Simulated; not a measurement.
# Angle-resolved view of monolayer PbBi2Te2S2

How far below the vacuum do the levels of monolayer PbBi2Te2S2 lie, and where along the normal do they sit? Spin–orbit coupling is left out of the bands unless a step names it.

Program: an electronic-structure code. Level of theory: DFT, PBEsol, plane-wave PAW, default files, scalar-relativistic, in the first sound run; inputs show where later runs differ. Results are calculated unless marked as measured.

This is a report of a sequence of runs, with most program output left out.

**1. The structure**

Symmetry: R-3m, No. 166, trigonal system. Conventional cell: a = 4.270 Å, b = 4.270 Å, c = 40.413 Å, α = 90.00°, β = 90.00°, γ = 120.00°. Nearest to Bi lie 3 S at 3.02 Å and 3 Te at 3.04 Å. Nearest to Pb lie 6 S at 2.99 Å. Te has 3 Bi at 3.04 Å nearest. Nearest to S lie 3 Pb at 2.99 Å and 3 Bi at 3.02 Å. Farther neighbours and most contacts between anions are not listed.

**2. The crystal that the slab is cut from**

The crystal itself, as given and without relaxation, is the reference for what the surface changes.

File input.yaml:

```yaml
crystal:
  lattice:
    - [2.13505, 1.2326716922, 13.4709566667]
    - [-2.13505, 1.2326716922, 13.4709566667]
    - [0.0, -2.4653433845, 13.4709566667]
  atoms:
    - { symbol: Bi, position: [0.41861, 0.41861, 0.41861] }
    - { symbol: Bi, position: [0.58139, 0.58139, 0.58139] }
    - { symbol: Pb, position: [0.0, 0.0, 0.0] }
    - { symbol: Te, position: [0.12934, 0.12934, 0.12934] }
    - { symbol: Te, position: [0.87066, 0.87066, 0.87066] }
    - { symbol: S, position: [0.70866, 0.70866, 0.70866] }
    - { symbol: S, position: [0.29134, 0.29134, 0.29134] }
kpoints:
  mp_grid: { grid: [8, 8, 8] }
scf:
  occupations: { method: fermi_dirac, width: 0.02 }
  n_extra_bands: 12
hamiltonian:
  xc: pbesol
  pseudopotentials: { kind: paw }
output:
  forces: true
  stress: true
  efg: { contact_densities: true }
  dos:
    projected: true
    de: 0.05
    e_range: [-30, 12]
    nscf_kmesh: { grid: [12, 12, 12] }
```

Command:

```sh
> dft run input.yaml --threads 4 --pin off --max-ram 8192MiB --backend cpu --events-out ev --progress --plain --runs-dir out
```

The job ended after 32 s (4 threads of AMD EPYC 7B13 (Zen 3), shared host; peak memory 1.4 GiB).

Numbers from this step:

| Quantity | Value |
| --- | --- |
| free energy | -51814.2581 eV |
| Fermi energy | 8.354 eV |
| symmetry operations | 12 |
| pressure | -1.654 GPa |
| gap on the k-mesh | 0.2583 eV |
| zero of energy | valence-band maximum |
| share of occupied states in no projected shell | 0.0036 of the occupied states in the window |

The spectra weight each projected shell by its atomic cross section (Dirac–Hartree–Slater) and angular factor, for linear light with the analyser at 0° from the polarisation. Broadening, on top of any smearing of the DOS itself: a Gaussian of 0.6 eV and a Lorentzian of 0.1 eV plus 0.03 times the binding energy (full widths), Fermi edge at 20 K. Curves are cut 10 eV under the photon energy, above any shell that the free atom's threshold puts out of reach, or at the lower edge of the window: 10.5 eV at 21.2 eV, 24.4 eV at 150 eV, 24.4 eV at 250 eV, 24.4 eV at 1486.7 eV and 24.4 eV at 5414.7 eV. Dipole terms alone, which is rough above 3 keV; no background, satellites or final-state effects.

How the area divides among the shells (%):

```tsv
shell	21.2 eV	150 eV	250 eV	1486.7 eV	5414.7 eV
Bi 6s	2.0	1.2	4.2	1.9	3.7
Bi 6p	21.6	0.5	1.3	1.5	2.8
Bi 5d	0.0	43.7	8.4	57.1	55.3
Pb 6s	1.3	0.6	1.9	0.8	1.6
Pb 6p	4.2	0.1	0.3	0.4	0.7
Pb 5d	0.0	18.3	3.6	26.0	24.4
Te 5s	0.1	3.7	10.0	3.0	4.4
Te 5p	38.2	2.0	9.1	4.5	4.4
S 3s	0.0	9.0	20.5	3.4	2.5
S 3p	32.6	21.0	40.7	1.6	0.3
```

**3. Relaxing the atoms**

System of this step: Bi2Te2PbS2. The cell holds 7 atoms: 2 Te, 2 Bi, 2 S and 1 Pb. Its edges and angles: a = 4.270 Å, b = 4.270 Å, c = 25.454 Å, α = 90.0°, β = 90.0°, γ = 120.0°. It derives from Bi2Te2PbS2. How the cell was made: sheets cut from a layered crystal; 1 sheet. Regions: L1, 1 atom (1 Te); L2, 1 atom (1 Bi); L3, 1 atom (1 S); mid, 1 atom (1 Pb); rest, 3 atoms (1 S, 1 Bi and 1 Te). Vacuum lies along c.

The cut or typed positions aren't at rest, and spectra shift with geometry, so the relaxation comes first. A dispersion term is on.

File input.yaml:

```yaml
crystal:
  lattice:
    - [4.2701, 0.0, 0.0]
    - [-2.13505, 3.698015077, 0.0]
    - [0.0, 0.0, 25.4540012116]
  atoms:
    - { symbol: Te, position: [0.666666667, 0.333333333, 0.705350843] }
    - { symbol: Bi, position: [0.0, 0.0, 0.635392264] }
    - { symbol: S, position: [0.333333333, 0.666666667, 0.566672077] }
    - { symbol: Pb, position: [0.666666667, 0.333333333, 0.5] }
    - { symbol: S, position: [0.0, 0.0, 0.433327923] }
    - { symbol: Bi, position: [0.333333333, 0.666666667, 0.364607736] }
    - { symbol: Te, position: [0.666666667, 0.333333333, 0.294649157] }
kpoints:
  mp_grid: { grid: [6, 6, 1] }
scf:
  occupations: { method: fermi_dirac, width: 0.02 }
  n_extra_bands: 8
hamiltonian:
  xc: pbesol
  pseudopotentials: { kind: paw }
  dispersion: d3bj
output:
  forces: true
  write_potential: true
  volumetric_format: []
relax:
  f_tol: 0.03
  max_steps: 45
```

It took 9.1 s on 4 threads; peak memory 0.98 GiB; 33 s of CPU time.

The steps of the relaxation:

```tsv
step	energy less that of the first step (eV)	largest force component (eV/Å)
1	0.0000	0.3182
2	-0.0709	0.1659
3	-0.0769	0.0097
4	-0.0769	0.0097
```

Forces are held to the 12 operations that the run works with; a distortion that breaks them can't arise in this run.

The atoms that moved most (Å):

```tsv
atom	dx	dy	dz	length
Te7	0.000	0.000	0.216	0.216
Te1	0.000	0.000	-0.216	0.216
Bi6	0.000	0.000	0.174	0.174
Bi2	0.000	0.000	-0.174	0.174
S5	0.000	0.000	0.094	0.094
S3	0.000	0.000	-0.094	0.094
```

Numbers from this step:

```
free energy                                                         : -51816.3567 eV
Fermi energy                                                        : 1.837 eV
gap on the k-mesh                                                   : 0.6541 eV
ionisation potential, upper face                                    : 5.543 eV
upper vacuum level less the lowest empty level (Kohn–Sham affinity) : 4.889 eV
ionisation potential, lower face                                    : 5.543 eV
```

The relaxation ends 11 meV an atom lower, with a largest force component of 0.0097 eV/Å.

**4. Bands by layer**

The main run: bands along the zone's path, the projected DOS and the planar potential.

File input.yaml:

```yaml
crystal:
  lattice:
    - [4.2701000002, 0.0, 0.0]
    - [-2.1350500001, 3.6980150768, 0.0]
    - [0.0, 0.0, 25.4540012116]
  atoms:
    - { symbol: Te, position: [0.6666666667, 0.3333333333, 0.6968517443] }
    - { symbol: Bi, position: [0.0, 0.0, 0.6285625414] }
    - { symbol: S, position: [0.3333333333, 0.6666666667, 0.5629699189] }
    - { symbol: Pb, position: [0.6666666667, 0.3333333333, 0.5] }
    - { symbol: S, position: [0.0, 0.0, 0.4370300811] }
    - { symbol: Bi, position: [0.3333333333, 0.6666666667, 0.3714374586] }
    - { symbol: Te, position: [0.6666666667, 0.3333333333, 0.3031482557] }
kpoints:
  mp_grid: { grid: [6, 6, 1] }
scf:
  occupations: { method: fermi_dirac, width: 0.02 }
  n_extra_bands: 12
hamiltonian:
  xc: pbesol
  pseudopotentials: { kind: paw }
output:
  forces: true
  write_potential: true
  volumetric_format: []
  efg: { contact_densities: true }
  dos:
    projected: true
    de: 0.05
    e_range: [-30, 12]
    method: { smearing: { sigma: 0.12, scheme: gaussian } }
  eigenstates:
    kpoints:
      - [0.33333333, 0.33333333, 0.0]
      - [0.31666667, 0.31666667, 0.0]
      - [0.3, 0.3, 0.0]
      - [0.28333333, 0.28333333, 0.0]
      - [0.26666667, 0.26666667, 0.0]
      - [0.25, 0.25, 0.0]
      # [... 40 more points ...]
      - [0.36666667, 0.26666667, 0.0]
      - [0.35, 0.3, 0.0]
    e_range: [-8.0, 6.0]
    unfold:
      supercell_matrix: [[1, 0, 0], [0, 1, 0], [0, 0, 1]]
      layers:
        axis: 3
        edges: [0.146002, 0.404234, 0.404334, 0.595666, 0.595766, 0.853997]
```

Run time: 18 s. Hardware: 4 threads; peak memory 1.2 GiB.

This step gave:

| Quantity | Value |
| --- | --- |
| free energy | -51814.1359 eV |
| Fermi energy | 1.836 eV |
| share of occupied states in no projected shell | 0.0038 of the occupied states in the window |
| ionisation potential, upper face | 5.519 eV |
| ionisation potential, lower face | 5.519 eV |
| gap on the path | 0.63 eV |

A(k,E), total over k along the path and E. Zero: valence-band maximum.

Ten even steps from '0' (0.0 eV⁻¹) to '9' (7.1 eV⁻¹), each cell a mean:
```
554444311001111113563100123455
222222455654445542223455543232
666543221012221112333333333356
122345434200000145443334444531
434443455465445553333333223123
000001233444655422100011121100
000000001232122221111111000000
000000000002220000000000000000
000000111111111101121000011000
444444556677987865211222212344
222344334567565466776555553322
344433454444555422312344444443
321123345677667765444333322223
222223434410001344445555444322
334664342000000022232233442233
443234300000000001212222224654
434310000000000000012100001234
000000000000000000000112211000
000000000000000000000000000000
000000000000000000000000000000
000000000121111110000000000000
000000111000000001211000000000
```
Columns: k along the path (Å⁻¹) from 0 to 2.32; rows upwards: E (eV) from -7.36 to 4.94.

A(k,E), top over k along the path and E. Zero: valence-band maximum.

Ten even steps from '_' (0.01 eV⁻¹) to '@' (2.89 eV⁻¹), each cell a mean:
```
..............____________________..::::..________..........
..............::::::::......::::........::--------::::..::..
++==++==--::::::______......______::::::------------::::==++
....::--======::--::__________..======----------------==::..
----------::--======++++======++==::::----::::::::::::..::--
__________..::::::------======--......__________......______
__________________..::......::................______________
______________________......________________________________
____________________....__....______....____________________
::::::::----======++**##@@%%##**++==::................::::::
......::----::::--++++**++**++--++++++**++==--------::::....
--------::----==--::--::::::----..::::..::------------------
::........::::::::--::......::------::----::::::::::::....::
..........::--::::..__________..::::::::::------------::::..
::::--====--::::..________________..::............::....::::
::--::....::..______________________..__....::....::------::
::::::..________________________________..____________....::
______________________________________________....__________
____________________________________________________________
____________________________________________________________
____________________________________________________________
____________________________________________________________
```
Columns: k along the path (Å⁻¹) from 0 to 2.32; rows upwards: E (eV) from -7.36 to 4.94.

A(k,E), middle over k along the path and E. Zero: valence-band maximum.

Values in eV⁻¹, 12 rows by 16 columns, each cell a mean:
```
2.01 1.81 1.74 1.79 1.68 1.38 1.22 1.26 1.42 1.64 1.82 1.15 1.00 1.14 1.49 1.96
1.17 1.18 1.03 0.74 0.61 0.49 0.63 0.60 0.57 1.07 1.05 0.85 0.73 0.84 1.07 1.18
0.64 0.75 0.94 1.06 0.97 0.91 0.70 0.85 1.15 0.83 0.68 0.69 0.77 0.81 0.65 0.62
0.05 0.05 0.07 0.19 0.46 0.79 0.77 0.78 0.54 0.44 0.41 0.39 0.39 0.20 0.07 0.05
0.26 0.17 0.19 0.37 0.35 0.40 0.57 0.46 0.26 0.38 0.45 0.28 0.15 0.39 0.38 0.28
1.17 1.32 1.44 1.23 1.31 1.29 1.29 1.28 1.48 1.25 1.12 1.04 1.15 0.98 1.06 1.15
0.95 0.85 0.77 1.12 1.71 2.57 3.35 3.14 1.92 1.25 0.93 0.85 0.85 0.85 0.85 0.93
0.45 0.78 1.29 1.35 1.60 0.90 0.19 0.41 1.37 1.60 1.69 1.80 1.72 1.34 0.75 0.49
1.93 1.68 1.23 0.99 0.15 0.05 0.04 0.04 0.08 0.54 0.63 0.46 0.55 0.89 1.38 1.84
0.19 0.18 0.09 0.04 0.03 0.03 0.03 0.03 0.03 0.04 0.22 0.53 0.57 0.55 0.52 0.24
0.02 0.02 0.03 0.03 0.04 0.16 0.44 0.30 0.07 0.03 0.03 0.03 0.04 0.03 0.02 0.02
0.01 0.01 0.18 0.70 0.75 0.62 0.33 0.48 0.74 0.81 0.64 0.22 0.12 0.07 0.01 0.01
```
Columns: k along the path (Å⁻¹) from 0 to 2.32; rows upwards: E (eV) from -7.36 to 4.94.

Peaks of A(k,E) at the labelled points: for each region the eleven nearest the zero at most, each over 6 % of that point's highest, and the highest may be left out; weight and spread sum the levels within three half widths or 0.3 eV, so near peaks share levels. Peaks of the spectral function, the first 40 of 97 rows:

```tsv
point	weight on	E (eV)	A (1/eV)	weight near the peak	rms spread of levels (eV)
K	total	-4.11	9.208	3	0.06
K	total	-3.43	8.155	2	0
K	total	-2.73	4.172	1	0
K	total	-1.81	8.152	2	0
K	total	-1.37	4.35	1	0
K	total	-0.61	8.187	2	0
K	total	-0.17	4.265	1	0
K	total	2.53	8.079	2	0
K	total	3.33	4.541	1	0
K	total	3.69	8.63	3	0.102
K	total	3.91	5.198	3	0.102
K	top	-4.11	2.051	0.627	0.057
K	top	-3.43	2.627	0.649	0
K	top	-2.73	1.533	0.372	0
K	top	-1.81	2.51	0.614	0
K	top	-1.37	1.568	0.367	0
K	top	-0.61	2.254	0.551	0
K	top	-0.17	0.939	0.215	0
K	top	2.53	2.666	0.661	0
K	top	3.33	1.472	0.326	0
K	top	3.69	2.775	0.978	0.102
K	top	3.91	1.692	0.978	0.102
K	middle	-4.11	5.102	1.745	0.062
K	middle	-3.43	2.899	0.7	0
K	middle	-2.73	1.102	0.256	0
K	middle	-1.81	3.128	0.771	0
K	middle	-1.37	1.215	0.266	0
K	middle	-0.61	3.676	0.897	0
K	middle	-0.17	2.387	0.57	0
K	middle	2.53	2.744	0.677	0
K	middle	3.33	1.595	0.347	0
K	middle	3.69	3.074	1.042	0.101
K	middle	3.91	1.811	1.042	0.101
Γ	total	-1.89	10.12	4	0.072
Γ	total	-1.75	10.2	4	0.072
Γ	total	-1.41	4.97	1	0
Γ	total	-1.05	4.912	1	0
Γ	total	-0.49	14.04	6	0.126
Γ	total	0.65	4.169	1	0
Γ	total	1.83	9.625	3	0.052
```

The DOS has structure finer than the step of the table below, so its rows give means over 2 eV, whole bins alone (the curve runs from -24.3 to 5.37 eV). Peaks (eV: height): total -22.4: 88.2, -16.1: 40.5; S 3p -2.9: 3.20, -2.4: 3.51, -1.9: 3.67, -0.8: 3.08; Te 5p -1.9: 3.11, -1.5: 3.05, -1.1: 4.16, -0.5: 4.46; Bi 6p 2.2: 2.40, 2.6: 3.92, 3.2: 2.59, 3.9: 2.85; Bi 6s -12.7: 0.749, -10.7: 3.11, -9.4: 2.31, -8.7: 1.25.

The DOS by E, zero at the valence-band maximum; means over each step; 7 of 11 lines; values in states/eV/cell:

```tsv
E (eV)	total	S 3p	Te 5p	Bi 6p	Bi 6s	Te 5s	S 3s
-22	10.00	0.00333	0.00525	4.5e-4	2.1e-5	0.00263	0.00166
-20	0	0	0	0	0	0	0
-18	0	0	0	0	0	0	0
-16	5.00	0.0119	4.1e-5	0.00186	4.5e-4	1.4e-5	0.0174
-14	0.187	0.00146	0.00395	0.00672	0.0509	0.0145	0.0856
-12	2.44	0.0269	0.0416	0.166	0.453	0.312	1.22
-10	2.40	0.0511	0.0746	0.136	0.838	1.01	0.249
-8	1.78	0.184	0.0300	0.0540	0.394	0.423	0.103
-6	0.194	0.0282	0.00162	0.00213	0.0112	0.00384	0.0439
-4	2.77	1.10	0.482	0.811	0.00968	0.0404	0.0171
-2	5.71	2.00	1.98	1.11	0.0667	0.0649	0.0605
0	3.54	1.25	1.64	0.247	0.141	0.0147	0.0173
2	3.70	0.217	0.898	1.62	0.0173	0.0582	0.134
4	5.01	0.760	0.708	1.46	0.00917	0.0410	0.0227
```

Simulated valence spectra by photon energy, shown to 13 eV, since a deeper line would dwarf them at some energies; the 100 % can be that line's tail at the edge; this run's widths, added to any smearing of the DOS itself: Gaussian 0.2 eV, Lorentzian 0.1 eV plus 0.03 an eV of depth. The intensity by binding energy, zero at the valence-band maximum; values in % of the maximum within 13 eV:

```tsv
binding energy (eV)	21.2 eV	40.8 eV	100 eV	1486.7 eV	5414.7 eV
-1	1.28	1.58	2.12	2.06	1.97
0	37.9	36.3	42.3	41.1	37.9
1	89.3	89.3	91.3	88.4	76.6
2	70.0	62.6	76.1	71.2	68.0
3	47.5	37.7	53.8	47.0	48.3
4	19.9	15.9	22.7	20.8	22.6
5	3.73	3.50	5.96	5.62	6.20
6	0.942	1.64	3.81	4.27	5.04
7	2.03	2.32	8.55	12.9	18.0
8	3.53	5.81	23.9	24.0	34.0
9	5.13	12.6	54.5	42.7	57.4
10	1.62	8.77	35.6	28.3	36.1
11	-	19.3	78.7	73.8	89.8
12	-	10.4	37.8	55.8	57.3
```

Maxima picked by a test of local sharpness, so broad peaks and shoulders can be missing; peaks within 0.45 eV of a curve's cut are left out. Valence peaks, by row, the first 40 of 53 rows:

```tsv
photon energy (eV)	binding energy (eV)	height (% of the maximum within 13 eV)	main shell	its share (%)
21.2	9.405	6.526	Bi 6s	38.06
21.2	8.805	5.623	Bi 6s	42.55
21.2	7.655	4.409	S 3p	38.87
21.2	4.355	18.27	Bi 6p	36.1
21.2	3.555	51.96	Te 5p	41.89
21.2	2.505	61.06	Te 5p	44.67
21.2	1.905	77.35	Te 5p	61.79
21.2	0.655	100	Te 5p	76.68
40.8	22.45	1023	Bi 5d	99.94
40.8	16.16	139.4	Pb 5d	96.77
40.8	10.86	21.03	Te 5s	53.72
40.8	9.405	18.01	Te 5s	69.46
40.8	8.855	13.04	Te 5s	65.95
40.8	3.555	42.34	Te 5p	60.45
40.8	2.505	49.92	Te 5p	64.26
40.8	1.855	70.74	Te 5p	81.01
40.8	1.605	68.49	Te 5p	87.69
40.8	0.655	100	Te 5p	90.16
100	22.45	2035	Bi 5d	99.95
100	16.16	205.7	Pb 5d	95.24
100	10.86	85.99	Te 5s	71.8
100	9.405	79.39	Te 5s	86.11
100	8.855	56.79	Te 5s	82.78
100	4.355	21.53	S 3p	48.94
100	3.555	55.69	S 3p	44.12
100	2.505	68.84	S 3p	47.43
100	1.905	82.76	Te 5p	44.44
100	0.655	100	Te 5p	59.01
1487	22.45	1432	Bi 5d	99.85
1487	16.16	679.6	Pb 5d	98.89
1487	11.71	60.43	S 3s	57.2
1487	10.86	80.07	Te 5s	42.02
1487	9.405	58.66	Te 5s	63.51
1487	8.805	45.05	Te 5s	56.7
1487	7.655	24.73	Pb 6s	48.88
1487	4.355	19.28	Te 5p	28.77
1487	3.555	51.73	Te 5p	39.33
1487	2.505	60.49	Te 5p	42.14
1487	1.905	78.38	Te 5p	56.98
1487	0.605	100	Te 5p	71.56
```

The planar mean, electrostatic potential oscillates, so the rows of the table below give means over windows of 2.83 Å about each position, cut where the curve ends. Its maxima inside the range that stand out by 2 % of the span (Å: eV): 7.6: 1.98, 10.5: -1.37, 11.7: -1.80, 13.7: -1.80, 15.0: -1.37, 17.8: 1.98. Its minima: 7.2: 0.00356, 9.5: -10.9, 11.2: -2.78, 12.7: -6.04, 14.3: -2.78, 16.0: -10.9, 18.2: 0.00356.

From the valence-band maximum. Planar mean, electrostatic potential against z; means over each step:

z (Å), planar mean, electrostatic potential (eV) and a bar from the least value:
```
     1.42        5.5 ##############################
     4.25        5.5 ##############################
     7.08        1.9 ####################
     9.91       -5.2 
    12.73       -3.7 ####
    15.57       -5.2 
    18.39        2.0 ####################
    21.23        5.5 ##############################
    24.05        5.5 ##############################
```

The intensity has structure finer than the step of the table below, so its rows give means over 2 eV, whole bins alone (the curve runs from -24.3 to 1.47 eV). Peaks (eV: height): S K-beta -2.5: 98.9, -0.7: 99.8; S K-beta, E along x -2.5: 104, -0.4: 91.4; S K-beta, E along y -2.5: 104, -0.4: 91.4; S K-beta, E along z -0.9: 138; S L2,3 -11.8: 99.7.

Shapes are the site's partial DOS without matrix elements, which overweights lines from ligand s bands. Table of intensity by emission energy less the core level's binding energy, zero at the valence-band maximum; means over each step; values in % of the unpolarised maximum:

```tsv
emission energy less the core level's binding energy (eV)	S K-beta	S K-beta, E along x	S K-beta, E along y	S K-beta, E along z	S L2,3
-22	0.246	0.248	0.248	0.242	0.210
-20	0.205	0.207	0.207	0.202	0.221
-18	0.315	0.319	0.319	0.307	0.449
-16	0.745	0.769	0.769	0.697	1.76
-14	0.727	0.730	0.730	0.720	8.61
-12	1.97	1.88	1.88	2.14	67.0
-10	3.39	3.74	3.74	2.70	17.0
-8	8.60	9.07	9.07	7.65	6.92
-6	8.09	7.92	7.92	8.42	3.09
-4	52.5	53.8	53.8	49.8	1.38
-2	91.7	89.0	89.0	97.2	3.75
0	55.9	55.3	55.3	57.1	1.05
```

Shapes are the site's partial DOS without matrix elements, which overweights lines from ligand s bands. Emission peaks, by row:

```tsv
line	energy (eV)	height (%)
S K-beta	-7.505	12.29
S K-beta	-2.505	99.04
S K-beta	-2.005	97
S K-beta	-0.755	100
S K-beta, E along x	-7.555	13.94
S K-beta, E along x	-2.505	103.9
S K-beta, E along x	-0.505	91.68
S K-beta, E along y	-7.555	13.94
S K-beta, E along y	-2.505	103.9
S K-beta, E along y	-0.505	91.68
S K-beta, E along z	-7.305	9.708
S K-beta, E along z	-1.905	101.4
S K-beta, E along z	-0.905	138.3
S L2,3	-11.8	100
S L2,3	-10.96	55.3
S L2,3	-9.455	6.648
S L2,3	-8.805	6.116
S L2,3	-7.355	10.96
S L2,3	-6.805	9.417
S L2,3	-1.905	7.398
```

The spectra weight each projected shell by its atomic cross section (Dirac–Hartree–Slater) and angular factor, for unpolarised light with the analyser at 90° from the beam. Broadening, on top of any smearing of the DOS itself: a Gaussian of 0.2 eV and a Lorentzian of 0.1 eV plus 0.03 times the binding energy (full widths), Fermi edge at 77 K. Each atom is damped by exp[−depth/(λ cos θ)], θ = 75° from the normal, λ from the universal curve. Curves are cut 10 eV under the photon energy, above any shell that the free atom's threshold puts out of reach, or at the lower edge of the window: 10.1 eV at 21.2 eV, 24.4 eV at 40.8 eV, 24.4 eV at 100 eV, 24.4 eV at 1486.7 eV and 24.4 eV at 5414.7 eV. Dipole terms alone, which is rough above 3 keV; no background, satellites or final-state effects.

(Continued in part 2 of 2.)

[Logs are printed without paths, hosts, clocks, repeated set-up lines and the standing remarks that a program may print on its own settings, such as how far it seeks lower states.]

[Hosts, paths, dates, database ids (printed as entryN), source tags and the programs' standing remarks are cut or masked in the printed files.]

[Maps of the electrostatic potential energy from the program leave out the sawtooth potential of an applied field or a dipole correction, so their vacuum need not be flat; work functions include it.]
